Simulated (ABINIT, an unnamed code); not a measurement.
# CsHgF3 (Pm-3m): one GW calculation in two programs, part 2 of 3

Wanted: a cross-check of GW on CsHgF3 (Pm-3m) between programs and kinds of potentials.

ABINIT 10.8.3 and the unnamed code; LDA and many-body steps on it, plane waves. Known limits of the many-body steps: not at the basis limit; d shell near the gap, gap tends to lie low; no spin-orbit coupling; coarse k mesh.

So far. Step 3 (Screening, 2×2×2 mesh, 88 bands, screening to 114.3 eV): Local fields lower ε∞ by 7 %. On a Γ-centred mesh this coarse the value itself is usually too large, while a short band sum pulls it down. Step 4 (ABINIT, norm-conserving, Godby-Needs plasmon pole): The gap on the mesh goes from 0.45 eV to 2.37 eV, a correction of +1.93 eV.

## 6. ABINIT, norm-conserving, contour deformation

This step: G0W0 on LDA, plane waves, norm-conserving pseudopotentials.

File run.abi:

```
acell 3*1.0 Angstrom
rprim 
  4.570000000000 0.000000000000 0.000000000000
  0.000000000000 4.570000000000 0.000000000000
  0.000000000000 0.000000000000 4.570000000000
ntypat 3
znucl 55 80 9
natom 5
typat 1 2 3 3 3
xred 
  0.000000000000 0.000000000000 0.000000000000
  0.500000000000 0.500000000000 0.500000000000
  0.000000000000 0.500000000000 0.500000000000
  0.500000000000 0.000000000000 0.500000000000
  0.500000000000 0.500000000000 0.000000000000
pp_dirpath "pseudos"
pseudos "Cs.upf, Hg.upf, F.upf"
ecut 36
ngkpt 2 2 2
nshiftk 1
shiftk 0 0 0
kptopt 1
chksymbreak 0
istwfk *1
occopt 1
irdwfk 1
optdriver 4
nband 88
gwcalctyp 2
ecutsigx 36
symsigma 1
nkptgw 2
kptgw 
  0.5000000000 0.5000000000 0.0000000000
  0.0000000000 0.0000000000 0.0000000000
bdgw 
  23 27
  23 28
ecuteps 4.2
irdscr 1
indata_prefix "in"
outdata_prefix "out"
tmpdata_prefix "tmp"
```

Run with:

```sh
$ OMP_NUM_THREADS=1 mpirun -n 4 abinit run.abi > log
```

What it wrote:

```text
.Version 10.8.3 of ABINIT. v10.8.2 released Aug 2026.

 Symmetries : space group Pm -3 m (#221); Bravais cP (primitive cubic)
[... echo of the input left out ...]
== DATASET  1 ==================================================================
-   mpi_nproc: 4, omp_nthreads: 1 (-1 if OMP is not activated)

--- !DatasetInfo
iteration_state: {dtset: 1, }
dimensions: {natom: 5, nkpt: 4, mband: 88, nsppol: 1, nspinor: 1, nspden: 1, mpw: 6704, }
cutoff_energies: {ecut:  36.0, pawecutdg:  -1.0, }
electrons: {nelect:   5.00000000E+01, charge:   0.00000000E+00, occopt:   1.00000000E+00, tsmear:   1.00000000E-02, }

 SIGMA: Calculation of the GW corrections

 Based on a program developped by R.W. Godby, V. Olevano, G. Onida, and L. Reining.
 Incorporated in ABINIT by V. Olevano, G.-M. Rignanese, and M. Torrent.
.Using double precision arithmetic ; gwpc =  8

[... cell and pseudopotentials left out ...]
--------------------------------------------------------------------------------

 ==== K-mesh for the wavefunctions ====
 Number of points in the irreducible wedge :     4
[... list of points left out ...]
 Together with 48 symmetry operations and time-reversal symmetry
 yields     8 points in the full Brillouin Zone.

 ==== Q-mesh for screening function ====
 Number of points in the irreducible wedge :     4
[... list of points left out ...]
 Together with 48 symmetry operations and time-reversal symmetry
 yields     8 points in the full Brillouin Zone.

 vcoul_init : cutoff-mode = AUXILIARY_FUNCTION
 q-points for optical limit:   1
     1)      0.000010    0.000020    0.000030
 setmesh: FFT mesh size selected  =    48x   48x   48
          total number of points  =       110592

 Number of electrons calculated from density =   50.0000; Expected =   50.0000
[...]
number of omega for Sigma on real axis              0
 max omega for Sigma on real axis  [eV]           0.00
 zcut for avoiding poles [eV]                     0.10

 EPSILON^-1 parameters (SCR file):
 dimension of the eps^-1 matrix on file            251
 dimension of the eps^-1 matrix used               251
 number of plane-waves for wavefunctions          6667
 number of bands                                    88
 number of q-points in IBZ                           4
 number of frequencies                              24
 number of real frequencies                         16
 number of imag frequencies                          8

 matrix elements of self-energy operator (all in [eV])

 Perturbative Calculation

--- !SelfEnergy_ee
iteration_state: {dtset: 1, }
kpoint     : [   0.500,    0.500,    0.000, ]
spin       : 1
KS_gap     :    4.095
QP_gap     :    5.940
Delta_QP_KS:    1.845
data: !SigmaeeData |
     Band     E0 <VxcDFT>   SigX SigC(E0)      Z dSigC/dE  Sig(E)    E-E0       E
       23   0.449 -22.195 -29.534   6.175   0.657  -0.522 -22.960  -0.765  -0.315
       23   0.000   0.000   0.000   0.004   0.000   0.000   0.003   0.003   0.003
       24   0.449 -22.195 -29.534   6.175   0.657  -0.522 -22.960  -0.765  -0.315
[...]
--- !SelfEnergy_ee
iteration_state: {dtset: 1, }
kpoint     : [   0.000,    0.000,    0.000, ]
spin       : 1
KS_gap     :    2.582
QP_gap     :    4.897
Delta_QP_KS:    2.315
data: !SigmaeeData |
     Band     E0 <VxcDFT>   SigX SigC(E0)      Z dSigC/dE  Sig(E)    E-E0       E
[...]
28   8.932  -8.337  -3.578  -3.077   0.822  -0.217  -6.956   1.382  10.314
       28   0.000   0.000   0.000  -0.004   0.000   0.000  -0.003  -0.003  -0.003

== END DATASET(S) ==============================================================
================================================================================

 -outvars: echo values of variables after computation  --------
           etotal      0.0000000000E+00
            nband          88
             nkpt           4
          spgroup         221
 [... the other variables as echoed above ...]

 Calculation completed.
```

Numbers from this step:

```yaml
g0w0_gap_on_the_points_computed: 2.240 eV
starting_gap_on_the_mesh: 0.4452 eV
k_of_the_valence_top: 0.5, 0.5, 0
k_of_the_conduction_bottom: 0, 0, 0
z_at_the_valence_top: 0.703
z_at_the_conduction_bottom: 0.789
least_direct_g0w0_gap_on_the_computed_points: 4.897 eV
```

Against G0W0 in ABINIT (2×2×2 mesh, 88 bands, screening to 114.3 eV, Godby-Needs plasmon pole), the gap moves by −0.132 eV.

## 7. The unnamed code, norm-conserving, Godby-Needs plasmon pole

This step: unnamed code; G0W0 on LDA, plane waves, norm-conserving pseudopotentials.

G0W0 replaces the xc potential by the self-energy, built once from these orbitals. Only a window of levels is corrected, while the sums run over the empty bands that the input names.

File input.yaml:

```yaml
crystal:
  lattice:
    - [4.57, 0.0, 0.0]
    - [0.0, 4.57, 0.0]
    - [0.0, 0.0, 4.57]
  atoms:
    - { symbol: Cs, position: [0.0, 0.0, 0.0] }
    - { symbol: Hg, position: [0.5, 0.5, 0.5] }
    - { symbol: F, position: [0.0, 0.5, 0.5] }
    - { symbol: F, position: [0.5, 0.0, 0.5] }
    - { symbol: F, position: [0.5, 0.5, 0.0] }
kpoints:
  mp_grid: { grid: [2, 2, 2] }
hamiltonian:
  xc: lda
  pseudopotentials: { kind: nc, accuracy: standard }
scf:
  occupations: { method: fixed }
gw:
  n_empty_bands: 63
  ecut_chi: 114.29
  qp_bands: [v2, c2]
  qp_kpoints: [[0.5, 0.5, 0.0], [0.0, 0.0, 0.0]]
  screening: { model: godby_needs }
  pair_densities: pseudo
  plasmon_pole_fit_frequency: 26.8762
basis:
  ecutwfc: 979.61
```

Run with:

```sh
$ dft run input.yaml --threads 4 --pin off --max-ram 7372MiB --backend cpu --events-out ev --progress --plain --runs-dir out
```

What it wrote:

```text
Warning: basis.ecutwfc = 979.61 eV is below the records' recommended 1142.878222 eV, and the density's cutoff is lower with it unless basis.ecutrho_ratio is high enough to keep the records' density cutoff: compare with a run at a higher cutoff
Engine: dft, aarch64-unknown-linux-gnu
Pseudopotentials: kind: nc
Pseudopotential: Cs, nc, valence charge 9, recommended cutoff 653.07327 eV (normal), Cs.nc.paw (PseudoDojo's, or run here from an input of PseudoDojo's; its table is named by hamiltonian.pseudopotentials.accuracy)
Pseudopotential: Hg, nc, valence charge 20, recommended cutoff 816.341587 eV (normal), Hg.nc.paw (PseudoDojo's, or run here from an input of PseudoDojo's; its table is named by hamiltonian.pseudopotentials.accuracy)
Pseudopotential: F, nc, valence charge 7, recommended cutoff 1142.878222 eV (normal), F.nc.paw (PseudoDojo's, or run here from an input of PseudoDojo's; its table is named by hamiltonian.pseudopotentials.accuracy)
Functional definition: SPW92
  exchange = slater_x
  correlation = pw_c
Crystal: 5 atoms, lattice volume = 95.444 Å³
Basis set: ecut = 979.61 eV, 6667 PW (Γ)
Bands: 30, of which v1, the nominal top of the filled ones, is band 25 counted from 1 (24 counted from 0)
Symmetry: 48 space group operations
Space group: Pm-3m (ITA 221), of the structure as read, at distance tolerance 4.6e-5 Å
k-points: 4 of 8
Non-local potential: Cs, projectors of the file, l = 0: 2, l = 1: 2, l = 2: 2, l = 3: 2
Non-local potential: Hg, projectors of the file, l = 0: 2, l = 1: 2, l = 2: 2, l = 3: 1
Non-local potential: F, projectors of the file, l = 0: 2, l = 1: 2, l = 2: 1
Initial density: superposition of atomic densities (chi_scale 0.1, normalization cell, long waves kept (reshape's long-wave potential 0.00 eV rms))
Initial wavefunctions: pseudopotential atomic-orbital guess
Functional: x = slater, c = lda
SCF iter   1: F=—  HF=-7192.010769 eV  |F-HF|=—  |Δ(HF+E_count)|=         —  Δρ=1.94e-1  dr2=3.13e1  ethr=3.10e-3  ⟨swp⟩=6.2  Hψ=537  notcnv=0  defer=9
preconditioner: auto → Resta (q_TF=auto, 2.450 Å⁻¹)  ε∞=4.4  [insulator: Δε(μ)=2.527 eV  Ē_g=13.410 eV  n_scr=26 (ndim 8)  ℏωp=24.6 eV  f_vac=0.028  ε∞_Penn≈4.4]
SCF iter   2: F=—  HF=-7184.709994 eV  |F-HF|=—  |Δ(HF+E_count)|=    7.30e0  Δρ=6.51e-2  dr2=2.37e0  ethr=3.10e-3  ⟨swp⟩=4.2  Hψ=331  notcnv=0  defer=9
SCF iter   3: F=—  HF=-7184.026432 eV  |F-HF|=—  |Δ(HF+E_count)|=   6.84e-1  Δρ=1.87e-2  dr2=4.45e-1  ethr=3.10e-3  ⟨swp⟩=2.0  Hψ=207  notcnv=0  defer=9
SCF iter   4: F=—  HF=-7183.820918 eV  |F-HF|=—  |Δ(HF+E_count)|=   2.06e-1  Δρ=4.84e-3  dr2=5.43e-2  ethr=8.90e-4  ⟨swp⟩=3.0  Hψ=233  notcnv=0  defer=9
SCF iter   5: F=—  HF=-7183.797813 eV  |F-HF|=—  |Δ(HF+E_count)|=   2.31e-2  Δρ=1.51e-3  dr2=2.63e-3  ethr=1.09e-4  ⟨swp⟩=3.5  Hψ=208  notcnv=0  defer=9
SCF iter   6: F=—  HF=-7183.797138 eV  |F-HF|=—  |Δ(HF+E_count)|=   6.76e-4  Δρ=3.02e-4  dr2=6.82e-5  ethr=5.25e-6  ⟨swp⟩=2.8  Hψ=267  notcnv=0  defer=10
SCF iter   7: F=—  HF=-7183.797131 eV  |F-HF|=—  |Δ(HF+E_count)|=   6.84e-6  Δρ=5.94e-5  dr2=4.79e-6  ethr=1.36e-7  ⟨swp⟩=2.0  Hψ=193  notcnv=0  defer=9
SCF iter   8: F=—  HF=-7183.797131 eV  |F-HF|=—  |Δ(HF+E_count)|=   5.95e-7  Δρ=1.42e-5  dr2=2.22e-7  ethr=9.59e-9  ⟨swp⟩=2.2  Hψ=171  notcnv=0  defer=9
SCF iter   9: F=-7183.797132 eV  HF=-7183.797132 eV  |F-HF|=1.06e-10  |Δ(HF+E_count)|=   1.30e-7  Δρ=3.45e-6  dr2=8.34e-9  ethr=2.00e-10  ⟨swp⟩=12.5  Hψ=630  notcnv=0
SCF 1 converged in 9 iterations: F = -7183.797132 eV  dr2 = 8.34e-9
NSCF: frozen V_eff on 4 k-points
G₀W₀ screening: q 1/4
[... further progress lines ...]
SCF converged after 9 iterations
Free energy (F): -7183.797132 eV
Harris-Foulkes:  -7183.797132 eV  (|F-HF|=1.06e-10)
Internal energy: -7183.797132 eV  (E = F + TS)
E sigma→0 (E₀):  -7183.797132 eV
Fermi energy:    5.303682 eV
--- Per-component energies (eV) ---
  E_band       = -617.356898
  E_kinetic    = 2755.749163
  E_local      = -6954.929206  (includes V_loc(G=0)·N_el)
  E_nonlocal   = 30.375751
  E_hartree    = 2365.093743
  E_xc         = -1374.405537
  E_vxc        = -1178.743818  (∫ρ·V_xc dr)
  E_ewald      = -4005.681046
  E_smearing   = -0.000000  (= −TS)
  E_closure    = 0.000000  (closes the sum)
  Σ components = -7183.797132   (vs F -7183.797132, Δ=0.00e0)
--- Band table (eV) ---
  k-point 0: bands = [... 21 lower, 2.9141, 3.1874, 3.1874, 3.1874, 5.7565, 11.7714, 11.7714, 12.9573, ... 1 higher]
  k-point 1: bands = [... 21 lower, 2.8704, 3.2662, 3.4296, 3.4296, 8.4117, 11.4263, 12.5347, 13.7196, ... 1 higher]
  k-point 2: bands = [... 21 lower, 3.2730, 3.2824, 3.2824, 5.3037, 9.4088, 13.0951, 13.3977, 13.3977, ... 1 higher]
  k-point 3: bands = [... 21 lower, 3.6402, 3.6402, 5.3037, 5.3037, 10.6924, 11.2390, 11.2390, 11.2390, ... 1 higher]
--- G₀W₀: ω_p = 26.8762 eV, 8 q-points, 63 empty bands' worth ---
  eigenvalues of the whole cell's RPA ε∞ on this k-mesh (on a slab, of 1 + 4πα/V) = 3.3812, 3.3812, 3.3812; static W/v taken at q = 0 is 0.295753
  GN-PPA: 124326/553481 pairs with Re ω̃² < 0 across q-mesh
  bands read: the sum over 88 bands ends inside a degenerate multiplet in 1 slot, whose members it reads at an even weight; the widest, k=3: bands 88 to 90 (counted from 1) at 1/3 each
    ik  band        ε_KS         Σx   Σc(E_QP)       V_xc       Z   E_QP_lin       E_QP  E_QP is
     0    24      3.1874   -29.1542     6.6212   -21.4122  0.7590     2.0532     2.0666  root
     0    25      3.1874   -29.1542     6.6212   -21.4122  0.7590     2.0532     2.0666  root
     0    26      5.7565    -9.0389    -3.2732   -13.7600  0.8344     7.2133     7.2046  root
     0    27     11.7714    -3.5780    -3.4702    -8.3367  0.8599    13.0691    13.0598  root
     2    24      3.2824   -29.9812     6.6983   -22.1795  0.7650     2.1669     2.1791  root
     2    25      5.3037   -30.4470     5.2145   -24.7032  0.7835     4.7725     4.7743  root
     2    26      9.4088   -13.8901    -2.9681   -18.5806  0.8030    11.1485    11.1313  root
     2    27     13.0951    -5.9085    -3.3572   -10.7711  0.8446    14.6111    14.6006  root
```

Elapsed: 3.9 s, on 4 threads; peak memory 0.56 GiB.

Reading the cycles: dr2 is the Hartree energy of the density residual (eV), the measure of convergence; HF is the Harris–Foulkes estimate of the energy, which meets the free energy F at convergence.

This step gave:

```yaml
g0w0_gap_on_the_points_computed: 2.430 eV
starting_gap_on_the_mesh: 0.4529 eV
z_at_the_valence_top: 0.7835
z_at_the_conduction_bottom: 0.8344
k_of_the_valence_top: 0, -0.5, -0.5
k_of_the_conduction_bottom: 0, 0, 0
gap_by_the_linearised_equation: 2.441 eV
```

Against G0W0 in ABINIT (2×2×2 mesh, 88 bands, screening to 114.3 eV, Godby-Needs plasmon pole), the gap moves by +0.058 eV.

(Part 2 of 3 ends here.)

[Paths, hosts, dates, memory and timing lines, banners, echoed tables and standing remarks are left out of the program output.]

[Logs are printed without paths, hosts, clocks, repeated set-up lines and the standing remarks that a program may print on its own settings, such as how far it seeks lower states.]

[Runs of the session that timed out or met a known fault of the program may be left out.]

[Hosts, paths, dates, database ids (printed as entryN), source tags and the programs' standing remarks are cut or masked in the printed files.]

[G0W0 gaps are taken among the corrected bands and points alone; a level outside them can change the order at an edge.]

[Where the unnamed code stands beside ABINIT at settings called matched, ABINIT's density can come from a denser mesh and the files from another edition; pairs whose starting gaps differed by over 0.03 eV were left out, so agreement reads better than it is.]
